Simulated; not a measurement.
**Si3N4 (P6_3/m): V_Si, q = 0**

Wanted: the geometry of V_Si at charge 0 in Si3N4 (P6_3/m), and the states that it brings. We take a cell of 126 host atoms with 1 Si taken out.

Main program and level: unnamed code; plane-wave PAW DFT, PBEsol; relaxation and single points of a defect supercell.

## 1. Starting point

The cell holds 125 atoms: 53 Si and 72 N. Cell: a = 13.206 Å, b = 13.206 Å, c = 8.731 Å, α = 90.0°, β = 90.0°, γ = 120.0°. It derives from Si3N4 (space group P6_3/m). Nearest the centre at fractional (0.353, 0.473, 0.583): N61 at 1.73 Å, N112 at 1.74 Å, N70 at 1.74 Å, N66 at 1.74 Å, Si85 at 2.91 Å, Si2 at 2.91 Å, Si55 at 3.00 Å, Si51 at 3.00 Å.

Screening for the image-charge correction: ε∞ = (4.29, 4.29, 4.37), ε0 = (8.29, 8.29, 8.25), from a response run on this crystal (DFPT, PBEsol) at that run's own cell.

The cell's shortest repeat is 8.7 Å.

## 2. Geometry, PBEsol

Each atom starts 0.05 Å or so off its site in a random direction: a symmetric start keeps its symmetry, and would miss off-centre moves and Jahn–Teller distortions. Forces are taken at one point at (¼, ¼, ¼).

Contents of q0.relax/input.yaml:

```yaml
crystal:
  lattice:
    - [11.43668588, 6.60297367, 0.0]
    - [-11.43668588, 6.60297367, 0.0]
    - [0.0, 0.0, 8.73076733]
  atoms:
    - { symbol: Si, position: [0.01950046, 0.80655545, 0.25] }
    - { symbol: Si, position: [0.3528338, 0.47322211, 0.25] }
    - { symbol: Si, position: [0.68616713, 0.13988878, 0.25] }
    - { symbol: Si, position: [0.21294502, 0.01950046, 0.08333333] }
    - { symbol: Si, position: [0.54627835, 0.68616713, 0.08333333] }
    - { symbol: Si, position: [0.87961168, 0.3528338, 0.08333333] }
    - { symbol: Si, position: [0.13988878, 0.45372165, 0.08333333] }
    - { symbol: Si, position: [0.47322211, 0.12038832, 0.08333333] }
    - { symbol: Si, position: [0.80655545, 0.78705498, 0.08333333] }
    - { symbol: Si, position: [0.19344455, 0.21294502, 0.25] }
    - { symbol: Si, position: [0.52677789, 0.87961168, 0.25] }
    - { symbol: Si, position: [0.86011122, 0.54627835, 0.25] }
    - { symbol: Si, position: [0.12038832, 0.6471662, 0.25] }
    - { symbol: Si, position: [0.45372165, 0.31383287, 0.25] }
    - { symbol: Si, position: [0.78705498, 0.98049954, 0.25] }
    - { symbol: Si, position: [0.31383287, 0.86011122, 0.08333333] }
    - { symbol: Si, position: [0.6471662, 0.52677789, 0.08333333] }
    - { symbol: Si, position: [0.98049954, 0.19344455, 0.08333333] }
    - { symbol: "N", position: [0.0, 0.66666667, 0.25] }
    - { symbol: "N", position: [0.33333333, 0.33333333, 0.25] }
    - { symbol: "N", position: [0.66666667, 0.0, 0.25] }
    - { symbol: "N", position: [0.0, 0.33333333, 0.08333333] }
    - { symbol: "N", position: [0.33333333, 0.0, 0.08333333] }
    - { symbol: "N", position: [0.66666667, 0.66666667, 0.08333333] }
    - { symbol: "N", position: [0.21345843, 0.45653274, 0.25] }
    - { symbol: "N", position: [0.54679176, 0.12319941, 0.25] }
    - { symbol: "N", position: [0.8801251, 0.78986608, 0.25] }
    - { symbol: "N", position: [0.09025902, 0.8801251, 0.08333333] }
    - { symbol: "N", position: [0.42359235, 0.54679176, 0.08333333] }
    - { symbol: "N", position: [0.75692569, 0.21345843, 0.08333333] }
    - { symbol: "N", position: [0.12319941, 0.57640765, 0.08333333] }
    - { symbol: "N", position: [0.45653274, 0.24307431, 0.08333333] }
    - { symbol: "N", position: [0.78986608, 0.90974098, 0.08333333] }
    - { symbol: "N", position: [0.21013392, 0.09025902, 0.25] }
    - { symbol: "N", position: [0.54346726, 0.75692569, 0.25] }
    - { symbol: "N", position: [0.87680059, 0.42359235, 0.25] }
    - { symbol: "N", position: [0.1198749, 0.21013392, 0.08333333] }
    - { symbol: "N", position: [0.45320824, 0.87680059, 0.08333333] }
    - { symbol: "N", position: [0.78654157, 0.54346726, 0.08333333] }
    - { symbol: "N", position: [0.24307431, 0.78654157, 0.25] }
    - { symbol: "N", position: [0.57640765, 0.45320824, 0.25] }
    - { symbol: "N", position: [0.90974098, 0.1198749, 0.25] }
    - { symbol: Si, position: [0.01950046, 0.80655545, 0.58333333] }
    - { symbol: Si, position: [0.68616713, 0.13988878, 0.58333333] }
    - { symbol: Si, position: [0.21294502, 0.01950046, 0.41666667] }
    - { symbol: Si, position: [0.54627835, 0.68616713, 0.41666667] }
    - { symbol: Si, position: [0.87961168, 0.3528338, 0.41666667] }
    - { symbol: Si, position: [0.13988878, 0.45372165, 0.41666667] }
    - { symbol: Si, position: [0.47322211, 0.12038832, 0.41666667] }
    - { symbol: Si, position: [0.80655545, 0.78705498, 0.41666667] }
    - { symbol: Si, position: [0.19344455, 0.21294502, 0.58333333] }
    - { symbol: Si, position: [0.52677789, 0.87961168, 0.58333333] }
    - { symbol: Si, position: [0.86011122, 0.54627835, 0.58333333] }
    - { symbol: Si, position: [0.12038832, 0.6471662, 0.58333333] }
    - { symbol: Si, position: [0.45372165, 0.31383287, 0.58333333] }
    - { symbol: Si, position: [0.78705498, 0.98049954, 0.58333333] }
    - { symbol: Si, position: [0.31383287, 0.86011122, 0.41666667] }
    - { symbol: Si, position: [0.6471662, 0.52677789, 0.41666667] }
    - { symbol: Si, position: [0.98049954, 0.19344455, 0.41666667] }
    - { symbol: "N", position: [0.0, 0.66666667, 0.58333333] }
    - { symbol: "N", position: [0.33333333, 0.33333333, 0.58333333] }
    - { symbol: "N", position: [0.66666667, 0.0, 0.58333333] }
    - { symbol: "N", position: [0.0, 0.33333333, 0.41666667] }
    - { symbol: "N", position: [0.33333333, 0.0, 0.41666667] }
    - { symbol: "N", position: [0.66666667, 0.66666667, 0.41666667] }
    - { symbol: "N", position: [0.21345843, 0.45653274, 0.58333333] }
    - { symbol: "N", position: [0.54679176, 0.12319941, 0.58333333] }
    - { symbol: "N", position: [0.8801251, 0.78986608, 0.58333333] }
    - { symbol: "N", position: [0.09025902, 0.8801251, 0.41666667] }
    - { symbol: "N", position: [0.42359235, 0.54679176, 0.41666667] }
    - { symbol: "N", position: [0.75692569, 0.21345843, 0.41666667] }
    - { symbol: "N", position: [0.12319941, 0.57640765, 0.41666667] }
    - { symbol: "N", position: [0.45653274, 0.24307431, 0.41666667] }
    - { symbol: "N", position: [0.78986608, 0.90974098, 0.41666667] }
    - { symbol: "N", position: [0.21013392, 0.09025902, 0.58333333] }
    - { symbol: "N", position: [0.54346726, 0.75692569, 0.58333333] }
    - { symbol: "N", position: [0.87680059, 0.42359235, 0.58333333] }
    - { symbol: "N", position: [0.1198749, 0.21013392, 0.41666667] }
    - { symbol: "N", position: [0.45320824, 0.87680059, 0.41666667] }
    - { symbol: "N", position: [0.78654157, 0.54346726, 0.41666667] }
    - { symbol: "N", position: [0.24307431, 0.78654157, 0.58333333] }
    - { symbol: "N", position: [0.57640765, 0.45320824, 0.58333333] }
    - { symbol: "N", position: [0.90974098, 0.1198749, 0.58333333] }
    - { symbol: Si, position: [0.01950046, 0.80655545, 0.91666667] }
    - { symbol: Si, position: [0.3528338, 0.47322211, 0.91666667] }
    - { symbol: Si, position: [0.68616713, 0.13988878, 0.91666667] }
    - { symbol: Si, position: [0.21294502, 0.01950046, 0.75] }
    - { symbol: Si, position: [0.54627835, 0.68616713, 0.75] }
    - { symbol: Si, position: [0.87961168, 0.3528338, 0.75] }
    - { symbol: Si, position: [0.13988878, 0.45372165, 0.75] }
    - { symbol: Si, position: [0.47322211, 0.12038832, 0.75] }
    - { symbol: Si, position: [0.80655545, 0.78705498, 0.75] }
    - { symbol: Si, position: [0.19344455, 0.21294502, 0.91666667] }
    - { symbol: Si, position: [0.52677789, 0.87961168, 0.91666667] }
    - { symbol: Si, position: [0.86011122, 0.54627835, 0.91666667] }
    - { symbol: Si, position: [0.12038832, 0.6471662, 0.91666667] }
    - { symbol: Si, position: [0.45372165, 0.31383287, 0.91666667] }
    - { symbol: Si, position: [0.78705498, 0.98049954, 0.91666667] }
    - { symbol: Si, position: [0.31383287, 0.86011122, 0.75] }
    - { symbol: Si, position: [0.6471662, 0.52677789, 0.75] }
    - { symbol: Si, position: [0.98049954, 0.19344455, 0.75] }
    - { symbol: "N", position: [0.0, 0.66666667, 0.91666667] }
    - { symbol: "N", position: [0.33333333, 0.33333333, 0.91666667] }
    - { symbol: "N", position: [0.66666667, 0.0, 0.91666667] }
    - { symbol: "N", position: [0.0, 0.33333333, 0.75] }
    - { symbol: "N", position: [0.33333333, 0.0, 0.75] }
    - { symbol: "N", position: [0.66666667, 0.66666667, 0.75] }
    - { symbol: "N", position: [0.21345843, 0.45653274, 0.91666667] }
    - { symbol: "N", position: [0.54679176, 0.12319941, 0.91666667] }
    - { symbol: "N", position: [0.8801251, 0.78986608, 0.91666667] }
    - { symbol: "N", position: [0.09025902, 0.8801251, 0.75] }
    - { symbol: "N", position: [0.42359235, 0.54679176, 0.75] }
    - { symbol: "N", position: [0.75692569, 0.21345843, 0.75] }
    - { symbol: "N", position: [0.12319941, 0.57640765, 0.75] }
    - { symbol: "N", position: [0.45653274, 0.24307431, 0.75] }
    - { symbol: "N", position: [0.78986608, 0.90974098, 0.75] }
    - { symbol: "N", position: [0.21013392, 0.09025902, 0.91666667] }
    - { symbol: "N", position: [0.54346726, 0.75692569, 0.91666667] }
    - { symbol: "N", position: [0.87680059, 0.42359235, 0.91666667] }
    - { symbol: "N", position: [0.1198749, 0.21013392, 0.75] }
    - { symbol: "N", position: [0.45320824, 0.87680059, 0.75] }
    - { symbol: "N", position: [0.78654157, 0.54346726, 0.75] }
    - { symbol: "N", position: [0.24307431, 0.78654157, 0.91666667] }
    - { symbol: "N", position: [0.57640765, 0.45320824, 0.91666667] }
    - { symbol: "N", position: [0.90974098, 0.1198749, 0.91666667] }
  host:
    repeats: [1, 1, 3]
    atoms:
      - { symbol: Si, position: [0.01950046, 0.80655545, 0.75] }
      - { symbol: Si, position: [0.3528338, 0.47322211, 0.75] }
      # ... 40 more atoms of the perfect host
basis:
  ecutwfc: 420
  xc_grid: 2
hamiltonian:
  xc: pbesol
  pseudopotentials: { kind: paw, paw: { folder: soft_1 }, xc_functional: pbe }
kpoints:
  mp_grid: { grid: [1, 1, 1], shift: [0.25, 0.25, 0.25] }
scf:
  occupations: { method: fixed }
  max_iter: 100
output:
  forces: true
  charged_corrections:
    epsilon: [4.29, 4.29, 4.37]
    static_epsilon: [8.29, 8.29, 8.25]
    defect_position: [0.352834, 0.473222, 0.583333]
relax:
  f_tol: 0.02
  max_steps: 80
  random_displacement: { amplitude: 0.05, seed: 8740 }
checkpoint:
  write: "../q0.relax.run"
  compress: false
  write_wavefunctions: true
  write_every: 100000
```

Launch:

```bash
> dft run input.yaml --threads 4 --pin off --max-ram 15073MiB --backend cpu --events-out ev --progress --plain --runs-dir out
```

Numbers of over 12 decimals in the logs are rounded to 6 here.

The program printed:

```text
[... repeated set-up lines and file paths are left out, and long positions are rounded to six places ...]
Engine: dft, aarch64-unknown-linux-gnu
Pseudopotentials: kind: paw
Pseudopotential: Si, paw, valence charge 4, recommended cutoff 420 eV (normal), soft_1/Si.paw
Pseudopotential: N, paw, valence charge 5, recommended cutoff 420 eV (normal), soft_1/N.paw
Functional definition: PBEsol
  exchange = pbesol_x
  correlation = pbesol_c
Crystal: 125 atoms, lattice volume = 1318.628 Å³
Basis set: ecut = 420 eV, 25805 PW (Γ), exchange–correlation on 180×180×120 points (8 copies of the dense FFT grid, shifted against one another)
Bands: 411, of which v1, the nominal top of the filled ones, is band 286 counted from 1 (285 counted from 0)
Symmetry: 1 space group operations
k-points: 1
Non-local potential: Si, projectors of the file, l = 0: 2, l = 1: 2, l = 2: 1
Non-local potential: N, projectors of the file, l = 0: 2, l = 1: 2, l = 2: 1
PAW form: soft (Blöchl's): semilocal exchange-correlation on the pseudo side does not see the compensation charge
PAW frozen core: Si, regenerated for the run's functional, and the local potential with it (the file was generated under x = pbe(κ = 0.804, μ = 0.219515), c = pbe(β = 0.066725))
PAW frozen core: N, regenerated for the run's functional, and the local potential with it (the file was generated under x = pbe(κ = 0.804, μ = 0.219515), c = pbe(β = 0.066725))
PAW one-centre angular grid: Si, 110 points (default); XC on 64 Gauss nodes
PAW one-centre angular grid: N, 110 points (default); XC on 64 Gauss nodes
Initial density: superposition of atomic densities (chi_scale 0.1, normalization cell, long waves kept (reshape's long-wave potential 0.22 eV rms))
Initial wavefunctions: pseudopotential atomic-orbital guess
Functional: x = pbesol(κ = 0.804, μ = 0.123457), c = pbesol(β = 0.046)
SCF iter   1: F=—  HF=-60418.596514 eV  |F-HF|=—  |Δ(HF+E_count)|=         —  Δρ=1.47e-1  dr2=3.03e2  ethr=3.10e-3  ⟨swp⟩=6.0  Hψ=1624  notcnv=0  defer=123
preconditioner: auto → Resta (q_TF=auto, 2.374 Å⁻¹)  ε∞=3.6  [insulator: Δε(μ)=0.185 eV  Ē_g=15.215 eV  n_scr=282 (ndim 8)  ℏωp=24.5 eV  f_vac=0.010  ε∞_Penn≈3.6]
SCF iter   2: F=—  HF=-60334.288336 eV  |F-HF|=—  |Δ(HF+E_count)|=    8.43e1  Δρ=6.43e-2  dr2=6.13e1  ethr=3.10e-3  ⟨swp⟩=4.0  Hψ=928  notcnv=0  defer=123
SCF iter   3: F=—  HF=-60335.488336 eV  |F-HF|=—  |Δ(HF+E_count)|=    1.20e0  Δρ=5.47e-2  dr2=5.29e1  ethr=3.10e-3  ⟨swp⟩=4.0  Hψ=925  notcnv=0  defer=123
SCF iter   4: F=—  HF=-60328.204292 eV  |F-HF|=—  |Δ(HF+E_count)|=    7.28e0  Δρ=3.93e-2  dr2=3.74e1  ethr=3.10e-3  ⟨swp⟩=3.0  Hψ=661  notcnv=0  defer=123
SCF iter   5: F=—  HF=-60327.181017 eV  |F-HF|=—  |Δ(HF+E_count)|=    1.02e0  Δρ=2.88e-2  dr2=1.58e1  ethr=3.10e-3  ⟨swp⟩=3.0  Hψ=639  notcnv=0  defer=123
SCF iter   6: F=—  HF=-60326.958026 eV  |F-HF|=—  |Δ(HF+E_count)|=   2.23e-1  Δρ=3.12e-2  dr2=2.81e1  ethr=2.76e-3  ⟨swp⟩=2.0  Hψ=292  notcnv=0  defer=123
SCF iter   7: F=—  HF=-60326.533855 eV  |F-HF|=—  |Δ(HF+E_count)|=   4.24e-1  Δρ=2.68e-2  dr2=2.17e1  ethr=2.76e-3  ⟨swp⟩=2.0  Hψ=421  notcnv=0  defer=121
SCF iter   8: F=—  HF=-60326.246127 eV  |F-HF|=—  |Δ(HF+E_count)|=   2.88e-1  Δρ=2.51e-2  dr2=1.89e1  ethr=2.76e-3  ⟨swp⟩=2.0  Hψ=293  notcnv=0  defer=121
SCF iter   9: F=—  HF=-60325.488412 eV  |F-HF|=—  |Δ(HF+E_count)|=   7.58e-1  Δρ=1.21e-2  dr2=4.30e0  ethr=2.76e-3  ⟨swp⟩=2.0  Hψ=293  notcnv=0  defer=120
SCF iter  10: F=—  HF=-60325.386831 eV  |F-HF|=—  |Δ(HF+E_count)|=   1.02e-1  Δρ=1.24e-2  dr2=4.28e0  ethr=7.51e-4  ⟨swp⟩=2.0  Hψ=292  notcnv=0  defer=120
SCF iter  11: F=—  HF=-60325.470533 eV  |F-HF|=—  |Δ(HF+E_count)|=   8.37e-2  Δρ=1.52e-2  dr2=3.87e0  ethr=7.49e-4  ⟨swp⟩=2.0  Hψ=425  notcnv=0  defer=122
SCF iter  12: F=—  HF=-60325.336047 eV  |F-HF|=—  |Δ(HF+E_count)|=   1.34e-1  Δρ=1.16e-2  dr2=2.26e0  ethr=6.77e-4  ⟨swp⟩=1.0  Hψ=292  notcnv=0  defer=120
[...]
SCF 1 converged in 27 iterations: F = -60325.237479 eV  dr2 = 2.17e-6
[... from here on, the SCF cycles and remarks between the steps are left out, and one step in 2 is shown ...]
relax step   1: F+E_penalty+E_count = -60325.23747889 eV  Δ(F+E_penalty+E_count) = +0.000e0 eV  max|allowed force component| = 3.642e0 eV/Å  Δτ_max = 0.0000 Å  (27 SCF iters, dr2 threshold 1.00e-5 eV, accepted)
relax step   2: F+E_penalty+E_count = -60328.40977542 eV  Δ(F+E_penalty+E_count) = -3.172e0 eV  max|allowed force component| = 2.563e0 eV/Å  Δτ_max = 0.1036 Å  (13 SCF iters, dr2 threshold 1.00e-4 eV, accepted)
relax step   4: F+E_penalty+E_count = -60330.28398173 eV  Δ(F+E_penalty+E_count) = +4.976e-2 eV  max|allowed force component| = 4.704e-1 eV/Å  Δτ_max = 0.2000 Å  (19 SCF iters, dr2 threshold 1.59e-5 eV, rejected (line search))
relax step   6: F+E_penalty+E_count = -60330.36896745 eV  Δ(F+E_penalty+E_count) = -1.964e-3 eV  max|allowed force component| = 5.906e-2 eV/Å  Δτ_max = 0.0142 Å  (16 SCF iters, dr2 threshold 6.04e-7 eV, accepted)
relax step   8: F+E_penalty+E_count = -60330.37009726 eV  Δ(F+E_penalty+E_count) = -2.123e-4 eV  max|allowed force component| = 2.150e-2 eV/Å  Δτ_max = 0.0124 Å  (11 SCF iters, dr2 threshold 5.73e-7 eV, accepted)
relax step   9: F+E_penalty+E_count = -60330.37024363 eV  Δ(F+E_penalty+E_count) = -1.464e-4 eV  max|allowed force component| = 6.098e-3 eV/Å  Δτ_max = 0.0034 Å  (11 SCF iters, accepted)
NSCF: frozen V_eff on 1 k-points
[...]
SCF converged after 11 iterations
Free energy (F): -60330.370244 eV
Harris-Foulkes:  -60330.370244 eV  (|F-HF|=3.70e-9)
Internal energy: -60330.370244 eV  (E = F + TS)
E sigma→0 (E₀):  -60330.370244 eV
Fermi energy:    7.810723 eV
--- Per-component energies (eV) ---
  E_band       = 381.832843
  E_kinetic    = 11882.116969
  E_local      = -18383.647999  (includes V_loc(G=0)·N_el)
  E_nonlocal   = 3656.651924
  E_hartree    = 6444.939662
  E_xc         = -7308.175370
  E_vxc        = -8070.438463  (∫ρ·V_xc dr)
  E_paw        = -35294.125237  (= ΣΔE_a)
  E_vpaw       = -1592.793104  (= ΣTr[D̂ρ^β])
  E_aug_tail   = 0.064286  (compensation charges beyond the density's cutoff)
  E_ewald      = -21331.890310
  E_core_change = 3.695832  (= ΣΔE_core)
  E_smearing   = -0.000000  (= −TS)
  E_closure    = 0.000000  (closes the sum)
  Σ components = -60330.370244   (vs F -60330.370244, Δ=0.00e0)
--- Forces (eV/Å), atoms counted from 1 ---
  atom   1  Si    -0.00002286    -0.00031855     0.00130690
  atom   2  Si    -0.00304275     0.00312835     0.00279082
  [... 43 atoms left out ...]
  atom  46  Si    -0.00244216     0.00113931    -0.00305865
  [... 4 atoms left out ...]
  atom  51  Si    -0.00019311    -0.00003824    -0.00004860
  [... 3 atoms left out ...]
  atom  55  Si     0.00051360     0.00036914    -0.00014459
  [... 5 atoms left out ...]
  atom  61  N     -0.00110747    -0.00038833    -0.00056789
  [... 4 atoms left out ...]
  atom  66  N      0.00035086     0.00049125    -0.00106282
  [... 3 atoms left out ...]
  atom  70  N      0.00246815    -0.00609812    -0.00425648
  [... 14 atoms left out ...]
  atom  85  Si    -0.00031272     0.00198897    -0.00057857
  [... 2 atoms left out ...]
  atom  88  Si    -0.00115660     0.00179311     0.00316040
  [... 23 atoms left out ...]
  atom 112  N      0.00004435    -0.00512125     0.00208284
  [... 13 atoms left out ...]
  max |Σ_I F_I| component: 4.21e-5 eV/Å
--- Band table (eV) ---
  k-point 0: bands = ["-10.0468", "-9.9073", "-9.7883", "-9.4107", [... 403 left out ...] "16.9285", "16.9545", "16.9950", "17.0178"]
--- Relaxed structure (9 steps of the walk, 8 accepted, 0 SCFs on fresh bases) ---
  F+E_penalty+E_count = -60330.37024363 eV   max|allowed force component| = 6.098e-3 eV/Å
  atoms:
    - { symbol: Si, position: [0.019527, 0.806542, 0.249683] }
    - { symbol: Si, position: [0.351203, 0.471790, 0.254949] }
    [... 43 atoms left out ...]
    - { symbol: Si, position: [0.544366, 0.683789, 0.417015] }
    [... 4 atoms left out ...]
    - { symbol: Si, position: [0.195316, 0.217119, 0.583252] }
    [... 3 atoms left out ...]
    - { symbol: Si, position: [0.456252, 0.317171, 0.583533] }
    [... 5 atoms left out ...]
    - { symbol: N, position: [0.335296, 0.331664, 0.582743] }
    [... 4 atoms left out ...]
    - { symbol: N, position: [0.199001, 0.440767, 0.583083] }
    [... 3 atoms left out ...]
    - { symbol: N, position: [0.427932, 0.547637, 0.408366] }
    [... 14 atoms left out ...]
    - { symbol: Si, position: [0.351335, 0.471662, 0.911923] }
    [... 2 atoms left out ...]
    - { symbol: Si, position: [0.544280, 0.683458, 0.749228] }
    [... 23 atoms left out ...]
    - { symbol: N, position: [0.427419, 0.547167, 0.757512] }
    [... 13 atoms left out ...]
```

Run time: 5.8 min. Hardware: 4 threads of Arm Neoverse V2, shared host; peak memory 3 GiB; 22 min of CPU time.

The steps of the relaxation:

| step | energy less that of the first step (eV) | largest force component (eV/Å) |
| --- | --- | --- |
| 1 | 0.0000 | 3.6415 |
| 2 | -3.1723 | 2.5631 |
| 3 | -5.0963 | 0.5041 |
| 4 | -5.0465 | 0.4704 |
| 5 | -5.1295 | 0.0983 |
| 6 | -5.1315 | 0.0591 |
| 7 | -5.1324 | 0.0399 |
| 8 | -5.1326 | 0.0215 |
| 9 | -5.1328 | 0.0061 |

Relaxation step 4 was tried and not accepted.

The atoms that moved most (Å, from the sites as typed, ahead of the random displacement, the mean shift of all atoms taken out):

| atom | dx | dy | dz | length |
| --- | --- | --- | --- | --- |
| N66 | 0.012 | -0.200 | -0.001 | 0.201 |
| N70 | 0.037 | 0.033 | -0.072 | 0.087 |
| N112 | 0.037 | 0.027 | 0.066 | 0.080 |
| N82 | 0.052 | 0.032 | 0.001 | 0.061 |
| N105 | -0.013 | -0.008 | 0.049 | 0.052 |
| N63 | -0.013 | -0.008 | -0.048 | 0.051 |
| N29 | 0.015 | -0.047 | 0.002 | 0.050 |
| Si2 | -0.005 | -0.021 | 0.044 | 0.049 |

The largest force component ends at 0.0061 eV/Å, within the tolerance of 0.02 eV/Å. The energy fell by 5.13 eV, counted from the randomly displaced start.

Neighbours of the ideal centre at the end:

| atom | distance (Å) |
| --- | --- |
| N61 | 1.765 |
| N112 | 1.810 |
| N70 | 1.819 |
| N66 | 1.855 |
| Si2 | 2.867 |
| Si85 | 2.869 |
| Si51 | 2.955 |
| Si55 | 2.988 |
| Si88 | 3.030 |
| Si46 | 3.034 |
| Si90 | 3.046 |

[end of part 1 of 2]

[Logs are printed without paths, hosts, clocks, repeated set-up lines and the standing remarks that a program may print on its own settings, such as how far it seeks lower states.]

[Hosts, paths, dates, database ids (printed as entryN), source tags and the programs' standing remarks are cut or masked in the printed files.]

[A defect's name tells the site on which it was built; relaxed atoms can leave that site.]

[For some hosts the program warned that the k-mesh of the response run may be too coarse for force constants and the static dielectric constant; such warnings are not shown here.]
